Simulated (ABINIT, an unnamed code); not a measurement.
# A GW chain in ABINIT: KI (Fm-3m), part 3 of 3

How does a plane-wave GW calculation on KI (Fm-3m) run from the first input to the gap?

ABINIT 10.8.3.22 (patched build); PBE and many-body steps on it, plane waves. Known limits of the many-body steps: not at the basis limit; no spin-orbit coupling; coarse k mesh.

So far. Step 4 (Empty states on the mesh, 2×2×2 mesh, 165 bands): On this mesh the gap is 3.962 eV. Step 5 (Screening, 2×2×2 mesh, 151 bands, screening to 176.9 eV): Local fields lower ε∞ by 18 %. On a Γ-centred mesh this coarse the value itself is usually too large, while a short band sum pulls it down.

### 6. Self-energy, 2×2×2 mesh, 151 bands, screening to 176.9 eV

The self-energy is evaluated for the states that the input lists, and the levels follow from it, in one-shot runs by the linearised quasiparticle equation.

This step: G0W0 on PBE, plane waves, norm-conserving pseudopotentials.

Contents of run.abi:

```
acell 3*1.0 Angstrom
rprim 
  0.000000000000 3.532775000000 3.532775000000
  3.532775000000 0.000000000000 3.532775000000
  3.532775000000 3.532775000000 -0.000000000000
ntypat 2
znucl 19 53
natom 2
typat 1 2
xred 
  0.000000000000 0.000000000000 0.000000000000
  0.500000000000 0.500000000000 0.500000000000
pp_dirpath "pseudos"
pseudos "K.upf, I.upf"
ecut 33
ngkpt 2 2 2
nshiftk 1
shiftk 0 0 0
kptopt 1
chksymbreak 0
istwfk *1
occopt 1
irdwfk 1
optdriver 4
nband 151
gwcalctyp 0
ecutsigx 33
symsigma 1
nkptgw 1
kptgw 
  0.0000000000 0.0000000000 0.0000000000
bdgw 
  6 12
ecuteps 6.5
irdscr 1
ppmodel 1
indata_prefix "in"
outdata_prefix "out"
tmpdata_prefix "tmp"
```

Started as:

```sh
> abinit run.abi > log
```

Numbers of over 12 decimals in the logs are rounded to 6 here.

The program printed:

```text
.Version 10.8.3.22 of ABINIT. v10.8.2 released Aug 2026.

 Symmetries : space group Fm -3 m (#225); Bravais cF (face-center cubic)
[... echo of the input left out ...]
== DATASET  1 ==================================================================
-   mpi_nproc: 1, omp_nthreads: -1 (-1 if OMP is not activated)

--- !DatasetInfo
iteration_state: {dtset: 1, }
dimensions: {natom: 2, nkpt: 3, mband: 151, nsppol: 1, nspinor: 1, nspden: 1, mpw: 5434, }
cutoff_energies: {ecut:  33.0, pawecutdg:  -1.0, }
electrons: {nelect:   1.60000000E+01, charge:   0.00000000E+00, occopt:   1.00000000E+00, tsmear:   1.00000000E-02, }

 SIGMA: Calculation of the GW corrections

 Based on a program developped by R.W. Godby, V. Olevano, G. Onida, and L. Reining.
 Incorporated in ABINIT by V. Olevano, G.-M. Rignanese, and M. Torrent.
.Using double precision arithmetic ; gwpc =  8

[... cell and pseudopotentials left out ...]
--------------------------------------------------------------------------------

 ==== K-mesh for the wavefunctions ====
 Number of points in the irreducible wedge :     3
[... list of points left out ...]
 Together with 48 symmetry operations and time-reversal symmetry
 yields     8 points in the full Brillouin Zone.

 ==== Q-mesh for screening function ====
 Number of points in the irreducible wedge :     3
[... list of points left out ...]
 Together with 48 symmetry operations and time-reversal symmetry
 yields     8 points in the full Brillouin Zone.

 vcoul_init : cutoff-mode = AUXILIARY_FUNCTION
 q-points for optical limit:   1
     1)      0.000010    0.000020    0.000030
 setmesh: FFT mesh size selected  =    50x   50x   50
          total number of points  =       125000

 Number of electrons calculated from density =   16.0000; Expected =   16.0000
 average of density, n =  0.026887
 r_s =    2.0707
 omega_plasma =   15.8172 [eV]

 === KS Band Gaps ===
  >>>> For spin  1
   Minimum direct gap =   3.9625 [eV], located at k-point      :   0.0000  0.0000  0.0000
   Fundamental gap    =   3.9625 [eV], Top of valence bands at :   0.0000  0.0000  0.0000
                                       Bottom of conduction at :   0.0000  0.0000  0.0000
 SIGMA fundamental parameters:
 PLASMON POLE MODEL  1
 number of plane-waves for SigmaX                 5329
 number of plane-waves for SigmaC and W            459
 number of plane-waves for wavefunctions          5329
 number of bands                                   151
 number of independent spin polarizations            1
 number of spinorial components                      1
 number of k-points in IBZ                           3
 number of q-points in IBZ                           3
 number of symmetry operations                      48
 number of k-points in BZ                            8
 number of q-points in BZ                            8
 number of frequencies for dSigma/dE                 9
 frequency step for dSigma/dE [eV]                0.25
 number of omega for Sigma on real axis              0
 max omega for Sigma on real axis  [eV]           0.00
 zcut for avoiding poles [eV]                     0.10

 EPSILON^-1 parameters (SCR file):
 dimension of the eps^-1 matrix on file            459
 dimension of the eps^-1 matrix used               459
 number of plane-waves for wavefunctions          5329
 number of bands                                   151
 number of q-points in IBZ                           3
 number of frequencies                               2
 number of real frequencies                          1
 number of imag frequencies                          1

 matrix elements of self-energy operator (all in [eV])

 Perturbative Calculation

--- !SelfEnergy_ee
iteration_state: {dtset: 1, }
kpoint     : [   0.000,    0.000,    0.000, ]
spin       : 1
KS_gap     :    3.962
QP_gap     :    5.808
Delta_QP_KS:    1.846
data: !SigmaeeData |
     Band     E0 <VxcDFT>   SigX SigC(E0)      Z dSigC/dE  Sig(E)    E-E0       E
        6   0.119 -11.197 -13.900   1.266   0.813  -0.230 -12.365  -1.168  -1.050
        7   0.119 -11.197 -13.900   1.266   0.813  -0.230 -12.365  -1.168  -1.050
        8   0.119 -11.197 -13.900   1.266   0.813  -0.230 -12.365  -1.168  -1.050
        9   4.081  -6.337  -2.612  -2.926   0.848  -0.179  -5.659   0.678   4.759
       10   6.624  -7.721  -3.357  -2.970   0.843  -0.186  -6.546   1.175   7.799
       11   6.624  -7.721  -3.357  -2.970   0.843  -0.186  -6.546   1.175   7.799
       12   6.624  -7.721  -3.357  -2.970   0.843  -0.186  -6.546   1.175   7.799

== END DATASET(S) ==============================================================
================================================================================

 -outvars: echo values of variables after computation  --------
           etotal      0.0000000000E+00
            nband         151
             nkpt           3
          spgroup         225
 [... the other variables as echoed above ...]

 Calculation completed.
```

Hardware: 1 MPI rank of Arm Neoverse V1, shared host.

Numbers from this step:

- G0W0 gap on the points computed: 5.809 eV
- starting gap on the mesh: 3.962 eV
- k of the valence top: 0, 0, 0
- k of the conduction bottom: 0, 0, 0
- Z at the valence top: 0.813
- Z at the conduction bottom: 0.848
- least direct G0W0 gap on the computed points: 5.809 eV

The gap on the mesh goes from 3.96 eV to 5.81 eV, a correction of +1.85 eV.

Limits: finite bands, cutoff and mesh; no spin-orbit coupling; coarse k mesh. v1 is the top filled band, c1 the lowest empty one. Levels before and after the correction, in eV, zero at the valence-band top of each column:

```csv
,conduction bottom,valence top
Kohn-Sham,3.96,0.00
G0W0,5.81,0.00
```

```csv
,level,energy (eV)
Kohn-Sham,Γ v3-v1,0.000
Kohn-Sham,Γ c1,3.962
Kohn-Sham,Γ c2-c4,6.505
G0W0,Γ v3-v1,0.000
G0W0,Γ c1,5.809
G0W0,Γ c2-c4,8.849
```

### 8. Results

| Item | Value |
| --- | --- |
| PBE gap | 3.96 eV, direct |
| G0W0 gap on the mesh | 5.81 eV |
| GW settings | 2×2×2 mesh, 151 bands, screening to 176.9 eV, Godby-Needs plasmon pole |
| known limits | not at the basis limit; no spin-orbit coupling; coarse k mesh |

In words: G0W0 moves the gap on the mesh from 3.96 eV to 5.81 eV (+1.85 eV), with Z of 0.81 and 0.85 at the edges. Local fields lower the RPA ε∞ on this mesh from 3.91 to 3.20; a Γ-centred mesh this coarse tends to raise both, most where the direct gap is narrow, while a short band sum lowers them. Only 1 of the mesh's irreducible points was corrected, so a valley elsewhere could overtake. Bands and cutoff are finite, so the gap is not at the basis limit. The miss can reach some tenths of an eV and take either sign; the mesh is an error of its own. In the G0W0 run levels were corrected at 1 k point alone, so a gap called «on the mesh» is the least over those, and an edge elsewhere would be missed. The 2×2×2 mesh is coarse for this cell, which bears on the long-range parts of exchange and screening. The many-body steps are scalar-relativistic: spin-orbit coupling is not in them.

[Paths, hosts, dates, memory and timing lines, banners, echoed tables and standing remarks are left out of the program output.]

[Logs are printed without paths, hosts, clocks, repeated set-up lines and the standing remarks that a program may print on its own settings, such as how far it seeks lower states.]

[Runs of the session that timed out or met a known fault of the program may be left out.]

[Hosts, paths, dates, database ids (printed as entryN), source tags and the programs' standing remarks are cut or masked in the printed files.]

[G0W0 gaps are taken among the corrected bands and points alone; a level outside them can change the order at an edge.]

[Where the unnamed code stands beside ABINIT at settings called matched, ABINIT's density can come from a denser mesh and the files from another edition; pairs whose starting gaps differed by over 0.03 eV were left out, so agreement reads better than it is.]
